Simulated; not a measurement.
# SiC (F-43m): C_Si, q = −2

Wanted: the geometry of C_Si at charge −2 in SiC (F-43m), and the states that it brings. We take a cell of 54 host atoms with 1 Si taken out and 1 C put in.

Main program and level: unnamed code; plane-wave PAW DFT, r2SCAN; relaxation and single points of a defect supercell at fixed charge in a uniform background.

### 1. Starting point

The cell holds 54 atoms: 26 Si and 28 C. Its edges and angles: a = 9.242 Å, b = 9.242 Å, c = 9.242 Å, α = 60.0°, β = 60.0°, γ = 60.0°. It derives from SiC (space group F-43m). Nearest the centre at fractional (0.333, 0.667, 0.667): C35 at 0.00 Å, C18 at 1.89 Å, C30 at 1.89 Å, C36 at 1.89 Å, C34 at 1.89 Å, Si53 at 3.08 Å, Si51 at 3.08 Å, Si47 at 3.08 Å. The cell carries charge −2.

The host's dielectric constants go in as inputs: 7.01 for the electrons alone, 10.34 with the ions, computed on the host (DFPT, PBEsol, on the LDA cell), and a cell off the functional's own equilibrium shifts the ionic part.

The cell's shortest repeat is 9.2 Å.

### 2. Geometry, r2SCAN

Each atom starts 0.05 Å or so off its site in a random direction: a symmetric start keeps its symmetry, and would miss off-centre moves and Jahn–Teller distortions. Forces are taken on a 2×2×2 shifted mesh. The cell holds 2 electrons more than the neutral one, with a uniform background that keeps it neutral on the whole.

Input file qm2.relax/input.yaml:

```yaml
crystal:
  lattice:
    - [0.0, 6.53484224, 6.53484224]
    - [6.53484224, 0.0, 6.53484224]
    - [6.53484224, 6.53484224, 0.0]
  atoms:
    - { symbol: Si, position: [0.0, 0.0, 0.0] }
    - { symbol: C, position: [0.08333333, 0.08333333, 0.08333333] }
    - { symbol: Si, position: [0.0, 0.0, 0.33333333] }
    - { symbol: C, position: [0.08333333, 0.08333333, 0.41666667] }
    - { symbol: Si, position: [0.0, 0.0, 0.66666667] }
    - { symbol: C, position: [0.08333333, 0.08333333, 0.75] }
    - { symbol: Si, position: [0.0, 0.33333333, 0.0] }
    - { symbol: C, position: [0.08333333, 0.41666667, 0.08333333] }
    - { symbol: Si, position: [0.0, 0.33333333, 0.33333333] }
    - { symbol: C, position: [0.08333333, 0.41666667, 0.41666667] }
    - { symbol: Si, position: [0.0, 0.33333333, 0.66666667] }
    - { symbol: C, position: [0.08333333, 0.41666667, 0.75] }
    - { symbol: Si, position: [0.0, 0.66666667, 0.0] }
    - { symbol: C, position: [0.08333333, 0.75, 0.08333333] }
    - { symbol: Si, position: [0.0, 0.66666667, 0.33333333] }
    - { symbol: C, position: [0.08333333, 0.75, 0.41666667] }
    - { symbol: Si, position: [0.0, 0.66666667, 0.66666667] }
    - { symbol: C, position: [0.08333333, 0.75, 0.75] }
    - { symbol: Si, position: [0.33333333, 0.0, 0.0] }
    - { symbol: C, position: [0.41666667, 0.08333333, 0.08333333] }
    - { symbol: Si, position: [0.33333333, 0.0, 0.33333333] }
    - { symbol: C, position: [0.41666667, 0.08333333, 0.41666667] }
    - { symbol: Si, position: [0.33333333, 0.0, 0.66666667] }
    - { symbol: C, position: [0.41666667, 0.08333333, 0.75] }
    - { symbol: Si, position: [0.33333333, 0.33333333, 0.0] }
    - { symbol: C, position: [0.41666667, 0.41666667, 0.08333333] }
    - { symbol: Si, position: [0.33333333, 0.33333333, 0.33333333] }
    - { symbol: C, position: [0.41666667, 0.41666667, 0.41666667] }
    - { symbol: Si, position: [0.33333333, 0.33333333, 0.66666667] }
    - { symbol: C, position: [0.41666667, 0.41666667, 0.75] }
    - { symbol: Si, position: [0.33333333, 0.66666667, 0.0] }
    - { symbol: C, position: [0.41666667, 0.75, 0.08333333] }
    - { symbol: Si, position: [0.33333333, 0.66666667, 0.33333333] }
    - { symbol: C, position: [0.41666667, 0.75, 0.41666667] }
    - { symbol: C, position: [0.33333333, 0.66666667, 0.66666667] }
    - { symbol: C, position: [0.41666667, 0.75, 0.75] }
    - { symbol: Si, position: [0.66666667, 0.0, 0.0] }
    - { symbol: C, position: [0.75, 0.08333333, 0.08333333] }
    - { symbol: Si, position: [0.66666667, 0.0, 0.33333333] }
    - { symbol: C, position: [0.75, 0.08333333, 0.41666667] }
    - { symbol: Si, position: [0.66666667, 0.0, 0.66666667] }
    - { symbol: C, position: [0.75, 0.08333333, 0.75] }
    - { symbol: Si, position: [0.66666667, 0.33333333, 0.0] }
    - { symbol: C, position: [0.75, 0.41666667, 0.08333333] }
    - { symbol: Si, position: [0.66666667, 0.33333333, 0.33333333] }
    - { symbol: C, position: [0.75, 0.41666667, 0.41666667] }
    - { symbol: Si, position: [0.66666667, 0.33333333, 0.66666667] }
    - { symbol: C, position: [0.75, 0.41666667, 0.75] }
    - { symbol: Si, position: [0.66666667, 0.66666667, 0.0] }
    - { symbol: C, position: [0.75, 0.75, 0.08333333] }
    - { symbol: Si, position: [0.66666667, 0.66666667, 0.33333333] }
    - { symbol: C, position: [0.75, 0.75, 0.41666667] }
    - { symbol: Si, position: [0.66666667, 0.66666667, 0.66666667] }
    - { symbol: C, position: [0.75, 0.75, 0.75] }
  host:
    repeats: [3, 3, 3]
    atoms:
      - { symbol: Si, position: [0.0, 0.0, 0.0] }
      - { symbol: C, position: [0.25, 0.25, 0.25] }
total_charge: -2
basis:
  ecutwfc: 500
  xc_grid: 2
hamiltonian:
  xc: r2scan
kpoints:
  mp_grid: { grid: [2, 2, 2], shift: [0.5, 0.5, 0.5] }
scf:
  occupations: { method: fixed }
  max_iter: 60
output:
  forces: true
  charged_corrections:
    epsilon: 7.01
    static_epsilon: 10.34
    defect_position: [0.333333, 0.666667, 0.666667]
relax:
  f_tol: 0.02
  max_steps: 80
  random_displacement: { amplitude: 0.05, seed: 1924 }
checkpoint:
  write: "../qm2.relax.run"
  compress: false
  write_wavefunctions: true
  write_every: 100000
```

Launch:

```sh
$ dft run input.yaml --threads 4 --pin off --max-ram 7536MiB --backend cpu --events-out ev --progress --plain --runs-dir out
```

Numbers of over 12 decimals in the logs are rounded to 6 here.

Output:

```text
[... repeated set-up lines and file paths are left out, and long positions are rounded to six places ...]
Engine: dft, aarch64-unknown-linux-gnu
Pseudopotentials: kind: paw
Pseudopotential: Si, paw, valence charge 4, recommended cutoff 500 eV (meta_gga), Si.paw
Pseudopotential: C, paw, valence charge 4, recommended cutoff 500 eV (meta_gga), C.paw
Functional definition: r2SCAN
  parameter k0 = 0.174
  parameter k1 = 0.065
  parameter a1 = 4.9479
  exchange = r2scan_x(k0 = k0, k1 = k1, a1 = a1)
  correlation = r2scan_c
Crystal: 54 atoms, lattice volume = 558.130 Å³
Basis set: ecut = 500 eV, 14163 PW (Γ), exchange–correlation on 144×144×144 points (8 copies of the dense FFT grid, shifted against one another)
Bands: 163, of which v1, the nominal top of the filled ones, is band 109 counted from 1 (108 counted from 0)
Symmetry: 1 space group operations
k-points: 4 of 8 (time reversal used)
Non-local potential: Si, projectors of the file, l = 0: 2, l = 1: 2, l = 2: 2
Non-local potential: C, projectors of the file, l = 0: 2, l = 1: 2, l = 2: 1
PAW form: soft (Blöchl's): semilocal exchange-correlation on the pseudo side does not see the compensation charge
PAW frozen core: Si, regenerated for the run's functional (the file was generated under x = pbe(κ = 0.804, μ = 0.219515), c = pbe(β = 0.066725))
PAW frozen core: C, regenerated for the run's functional (the file was generated under x = pbe(κ = 0.804, μ = 0.219515), c = pbe(β = 0.066725))
PAW one-centre angular grid: Si, 302 points (default); XC on 160 Gauss nodes
PAW one-centre angular grid: C, 302 points (default); XC on 239 of its mesh's 2573 points in the sphere
Initial density: superposition of atomic densities (neutral atoms scaled as one to the charged cell's electrons: chi_scale 0, normalization atom), corrected by the library's trained network
Initial wavefunctions: pseudopotential atomic-orbital guess
Functional: x = r2scan, c = r2scan; τ floored in thin density (d = 2e-4 eV/Å³)
SCF iter   1: F=—  HF=-23647.854821 eV  |F-HF|=—  |Δ(HF+E_count)|=         —  Δρ=8.86e-3  dr2=4.08e-1  dr2_τ=4.82e0  ethr=1.77e-3  ⟨swp⟩=5.0  Hψ=2327  notcnv=0  defer=208
preconditioner: auto → Resta (q_TF=auto, 2.333 Å⁻¹)  ε∞=4.3  [insulator: Δε(μ)=0.056 eV  Ē_g=12.714 eV  n_scr=112 (ndim 8)  ℏωp=23.2 eV  f_vac=0.000  ε∞_Penn≈4.3]
SCF iter   2: F=—  HF=-23648.935775 eV  |F-HF|=—  |Δ(HF+E_count)|=    1.08e0  Δρ=4.44e-3  dr2=8.05e-2  dr2_τ=6.58e-3  ethr=1.87e-4  ⟨swp⟩=2.0  Hψ=1129  notcnv=0  defer=207
SCF iter   3: F=—  HF=-23648.926011 eV  |F-HF|=—  |Δ(HF+E_count)|=   9.76e-3  Δρ=1.80e-3  dr2=1.50e-2  dr2_τ=4.47e-4  ethr=3.69e-5  ⟨swp⟩=3.0  Hψ=799  notcnv=0  defer=208
SCF iter   4: F=—  HF=-23648.924063 eV  |F-HF|=—  |Δ(HF+E_count)|=   1.95e-3  Δρ=5.35e-4  dr2=3.08e-3  dr2_τ=2.69e-4  ethr=6.89e-6  ⟨swp⟩=2.5  Hψ=801  notcnv=0  defer=208
SCF iter   5: F=—  HF=-23648.923364 eV  |F-HF|=—  |Δ(HF+E_count)|=   7.00e-4  Δρ=1.43e-4  dr2=9.16e-5  dr2_τ=4.62e-6  ethr=1.41e-6  ⟨swp⟩=2.0  Hψ=983  notcnv=0  defer=206
SCF iter   6: F=—  HF=-23648.923400 eV  |F-HF|=—  |Δ(HF+E_count)|=   3.62e-5  Δρ=3.72e-5  dr2=1.01e-5  dr2_τ=9.28e-7  ethr=4.20e-8  ⟨swp⟩=2.0  Hψ=885  notcnv=0  defer=206
SCF iter   7: F=-23648.923401 eV  HF=-23648.923401 eV  |F-HF|=8.58e-8  |Δ(HF+E_count)|=   1.10e-6  Δρ=8.83e-6  dr2=5.42e-7  dr2_τ=5.25e-8  ethr=4.59e-9  ⟨swp⟩=4.0  Hψ=1868  notcnv=0
SCF 1 converged in 7 iterations: F = -23648.923401 eV  dr2 = 5.42e-7
  greatest PAW one-centre occupation: 0.667 electrons in one spin orbital (limit 2), on the C atom at site 9 (counted from 0), in its partial waves of l = 0
relax step   1: F+E_penalty+E_count = -23648.92340072 eV  Δ(F+E_penalty+E_count) = +0.000e0 eV  max|allowed force component| = 2.209e0 eV/Å  Δτ_max = 0.0000 Å  (7 SCF iters, dr2 threshold 1.00e-5 eV, accepted)
[... the SCF cycles and remarks between the steps are left out from here to the last step ...]
relax step   2: F+E_penalty+E_count = -23650.68425925 eV  Δ(F+E_penalty+E_count) = -1.761e0 eV  max|allowed force component| = 1.216e0 eV/Å  Δτ_max = 0.1181 Å  (6 SCF iters, dr2 threshold 1.00e-4 eV, accepted)
relax step   3: F+E_penalty+E_count = -23651.36788349 eV  Δ(F+E_penalty+E_count) = -6.836e-1 eV  max|allowed force component| = 1.371e-1 eV/Å  Δτ_max = 0.1210 Å  (6 SCF iters, dr2 threshold 9.24e-5 eV, accepted)
relax step   4: F+E_penalty+E_count = -23651.37240760 eV  Δ(F+E_penalty+E_count) = -4.524e-3 eV  max|allowed force component| = 5.309e-2 eV/Å  Δτ_max = 0.0105 Å  (5 SCF iters, dr2 threshold 1.17e-6 eV, accepted)
SCF iter   1: F=—  HF=-23651.373143 eV  |F-HF|=—  |Δ(HF+E_count)|=         —  Δρ=1.91e-4  dr2=1.95e-4  dr2_τ=1.89e-4  ethr=1.60e-6  ⟨swp⟩=4.0  Hψ=1236  notcnv=0  defer=208
SCF iter   2: F=—  HF=-23651.373150 eV  |F-HF|=—  |Δ(HF+E_count)|=   6.97e-6  Δρ=1.03e-4  dr2=4.97e-5  dr2_τ=6.55e-7  ethr=8.93e-8  ⟨swp⟩=2.5  Hψ=1042  notcnv=0  defer=191
SCF iter   3: F=—  HF=-23651.372903 eV  |F-HF|=—  |Δ(HF+E_count)|=   2.46e-4  Δρ=1.66e-5  dr2=1.34e-6  dr2_τ=1.58e-7  ethr=2.28e-8  ⟨swp⟩=2.0  Hψ=813  notcnv=0  defer=189
SCF iter   4: F=-23651.372904 eV  HF=-23651.372904 eV  |F-HF|=5.42e-9  |Δ(HF+E_count)|=   3.02e-7  Δρ=4.42e-6  dr2=9.92e-8  dr2_τ=1.15e-8  ethr=4.59e-11  ⟨swp⟩=3.0  Hψ=2413  notcnv=0
SCF 5 converged in 4 iterations: F = -23651.372904 eV  dr2 = 9.92e-8
relax step   5: F+E_penalty+E_count = -23651.37290368 eV  Δ(F+E_penalty+E_count) = -4.961e-4 eV  max|allowed force component| = 1.230e-2 eV/Å  Δτ_max = 0.0030 Å  (4 SCF iters, accepted)
NSCF: frozen V_eff on 4 k-points
the band table was solved once a step of the walk had ended and its energy, with any forces and stress, was formed, with the checks that follow a solve (3726 applications of the Hamiltonian). They found nothing against the state; [...]
iter 1 solved again at ethr=4.56e-11 eV; its pass at ethr=3.10e-3 eV (dr2=9.94e-8 eV) is discarded
SCF iter   1: F=—  HF=-23651.372904 eV  |F-HF|=—  |Δ(HF+E_count)|=         —  Δρ=4.42e-6  dr2=9.94e-8  dr2_τ=1.15e-8  ethr=4.56e-11  ⟨swp⟩=1.0  Hψ=1820  notcnv=0
SCF iter   2: F=-23651.372904 eV  HF=-23651.372904 eV  |F-HF|=1.15e-8  |Δ(HF+E_count)|=   1.34e-8  Δρ=2.43e-6  dr2=2.86e-8  dr2_τ=9.61e-10  ethr=4.56e-11  ⟨swp⟩=4.0  Hψ=1621  notcnv=0
SCF 6 converged in 2 iterations: F = -23651.372904 eV  dr2 = 2.86e-8
NSCF: frozen V_eff on 4 k-points
the band table was solved once a step of the walk had ended and its energy, with any forces and stress, was formed, with the checks that follow a solve (2382 applications of the Hamiltonian). They found nothing against the state; [...]
SCF converged after 2 iterations
Free energy (F): -23651.372904 eV
Harris-Foulkes:  -23651.372904 eV  (|F-HF|=1.15e-8)
Internal energy: -23651.372904 eV  (E = F + TS)
E sigma→0 (E₀):  -23651.372904 eV
Fermi energy:    11.945116 eV
--- Per-component energies (eV) ---
  E_band       = 666.133086
  E_kinetic    = 3721.593638
  E_local      = -2884.563947  (includes V_loc(G=0)·N_el)
  E_nonlocal   = 1364.203549
  E_hartree    = 896.598268
  E_xc         = -2741.791663
  E_vxc        = -3233.376044  (∫ρ·V_xc dr)
  E_paw        = -16327.345302  (= ΣΔE_a)
  E_vpaw       = -248.413355  (= ΣTr[D̂ρ^β])
  E_aug_tail   = 0.000219  (compensation charges beyond the density's cutoff)
  E_vtau       = 153.492564  (kinetic-family band-sum trace: ∫τ·v_τ [+ j·A + Jᵃ·Aᵃ] dr)
  E_ewald      = -7677.386744
  E_core_change = -2.680922  (= ΣΔE_core)
  E_smearing   = -0.000000  (= −TS)
  E_closure    = 0.000000  (closes the sum)
  E_deformation_potential = -35.717742  (in the stress; not in F)
  Σ components = -23651.372904   (vs F -23651.372904, Δ=0.00e0)
--- Forces (eV/Å), atoms counted from 1 ---
  atom   1  Si    -0.00185665     0.00264744     0.00230909
  atom   2  C     -0.00151884    -0.00139965    -0.00076094
  [... 14 atoms left out ...]
  atom  17  Si     0.00158642    -0.00188543    -0.00262846
  atom  18  C     -0.00364528     0.00194463     0.01002471
  [... 2 atoms left out ...]
  atom  21  Si    -0.00141523     0.00200910    -0.00142617
  [... 7 atoms left out ...]
  atom  29  Si    -0.00195449     0.00526886    -0.00177211
  atom  30  C     -0.00032502    -0.00333872    -0.00306675
  [... 2 atoms left out ...]
  atom  33  Si    -0.00272592    -0.00307732     0.00327604
  atom  34  C      0.01198675     0.00296801    -0.00697626
  atom  35  C     -0.00361038     0.01218704    -0.00147521
  atom  36  C      0.00366333    -0.00748165     0.00398449
  [... 14 atoms left out ...]
  atom  51  Si     0.00233643     0.00057451    -0.00336602
  [... 3 atoms left out ...]
  max |Σ_I F_I| component: 5.06e-3 eV/Å
--- Charged-cell corrections in eV (Makov–Payne, q = -2.000 e, ε = 10.340) ---
  F (periodic)     = -23651.372904  (uncorrected; the corrections below are reported, never added to it)
  E_corr1          = +0.977063  (monopole, q²α_M/2εL)
  F Makov-Payne    = -23650.395841  (F + E_corr1; no measured alignment; for a localised charge, not one spread in a band: unchecked)
  no potential alignment in this run, which stands beside a crystal: run the host's input off dft write-host-input, and read the two finished runs by dft place-levels (neither reads a slab, a wire or a sheet, whose cell leaves a vacuum)
--- Band table (eV) ---
  k-point 0: bands = ["-6.9747", "-5.9991", "-5.4633", "-5.0417", [... 155 left out ...] "17.6802", "18.0272", "18.0273", "18.2153"]
  k-point 1: bands = ["-6.6783", "-6.2320", "-5.8556", "-5.5377", [... 155 left out ...] "17.7798", "17.7830", "17.8479", "17.9080"]
  [... further k-points left out ...]
--- Relaxed structure (5 steps of the walk, 5 accepted, 0 SCFs on fresh bases) ---
  F+E_penalty+E_count = -23651.37290368 eV   max|allowed force component| = 1.230e-2 eV/Å
  atoms:
    - { symbol: Si, position: [-0.000178, -0.000980, -0.000227] }
    - { symbol: C, position: [0.083331, 0.082346, 0.083106] }
    [... 14 atoms left out ...]
    - { symbol: Si, position: [0.004815, 0.664500, 0.665244] }
    - { symbol: C, position: [0.107659, 0.741109, 0.741884] }
    [... 2 atoms left out ...]
    - { symbol: Si, position: [0.332193, -0.003737, 0.338305] }
    [... 7 atoms left out ...]
    - { symbol: Si, position: [0.331735, 0.337599, 0.665240] }
    - { symbol: C, position: [0.408368, 0.440492, 0.741852] }
    [... 2 atoms left out ...]
    - { symbol: Si, position: [0.331746, 0.664484, 0.338324] }
    - { symbol: C, position: [0.408413, 0.741114, 0.441125] }
    - { symbol: C, position: [0.332968, 0.665817, 0.666474] }
    - { symbol: C, position: [0.408252, 0.740936, 0.741754] }
    [... 14 atoms left out ...]
    - { symbol: Si, position: [0.663536, 0.664930, 0.338297] }
    [... 3 atoms left out ...]
```

Elapsed: 2.2 min, on 4 threads of Arm Neoverse V1, shared host; peak memory 2.8 GiB; 8.8 min of CPU time.

The steps of the relaxation:

| step | energy less that of the first step (eV) | largest force component (eV/Å) |
| --- | --- | --- |
| 1 | 0.0000 | 2.2088 |
| 2 | -1.7609 | 1.2158 |
| 3 | -2.4445 | 0.1371 |
| 4 | -2.4490 | 0.0531 |
| 5 | -2.4495 | 0.0123 |

The atoms that moved most (Å, from the sites as typed, ahead of the random displacement, the mean shift of all atoms taken out):

| atom | dx | dy | dz | length |
| --- | --- | --- | --- | --- |
| C30 | 0.108 | -0.105 | 0.109 | 0.186 |
| C18 | -0.105 | 0.108 | 0.108 | 0.185 |
| C36 | -0.107 | -0.107 | -0.107 | 0.185 |
| C34 | 0.108 | 0.108 | -0.105 | 0.185 |
| Si47 | 0.027 | -0.025 | 0.014 | 0.040 |
| Si5 | -0.025 | 0.027 | 0.014 | 0.039 |
| Si21 | 0.014 | 0.027 | -0.025 | 0.039 |
| Si25 | 0.014 | -0.025 | 0.027 | 0.039 |

The largest force component ends at 0.0123 eV/Å, within the tolerance of 0.02 eV/Å. The energy fell by 2.45 eV, counted from the randomly displaced start.

Neighbours of C35 at the end:

| atom | distance (Å) |
| --- | --- |
| C18 | 1.700 |
| C30 | 1.700 |
| C34 | 1.700 |
| C36 | 1.703 |
| Si5 | 3.043 |
| Si21 | 3.043 |
| Si13 | 3.044 |
| Si51 | 3.044 |
| Si47 | 3.044 |
| Si25 | 3.044 |
| Si17 | 3.044 |
| Si33 | 3.045 |
| Si29 | 3.045 |
| Si23 | 3.048 |
| Si53 | 3.048 |
| Si31 | 3.048 |

Among the atoms that came to bonding distance: C18–C35 1.70 Å (from 1.89); C30–C35 1.70 Å (from 1.89); C34–C35 1.70 Å (from 1.89).

(Continued in part 2 of 2.)

[Logs are printed without paths, hosts, clocks, repeated set-up lines and the standing remarks that a program may print on its own settings, such as how far it seeks lower states.]

[Hosts, paths, dates, database ids (printed as entryN), source tags and the programs' standing remarks are cut or masked in the printed files.]

[A defect's name tells the site on which it was built; relaxed atoms can leave that site.]

[For some hosts the program warned that the k-mesh of the response run may be too coarse for force constants and the static dielectric constant; such warnings are not shown here.]
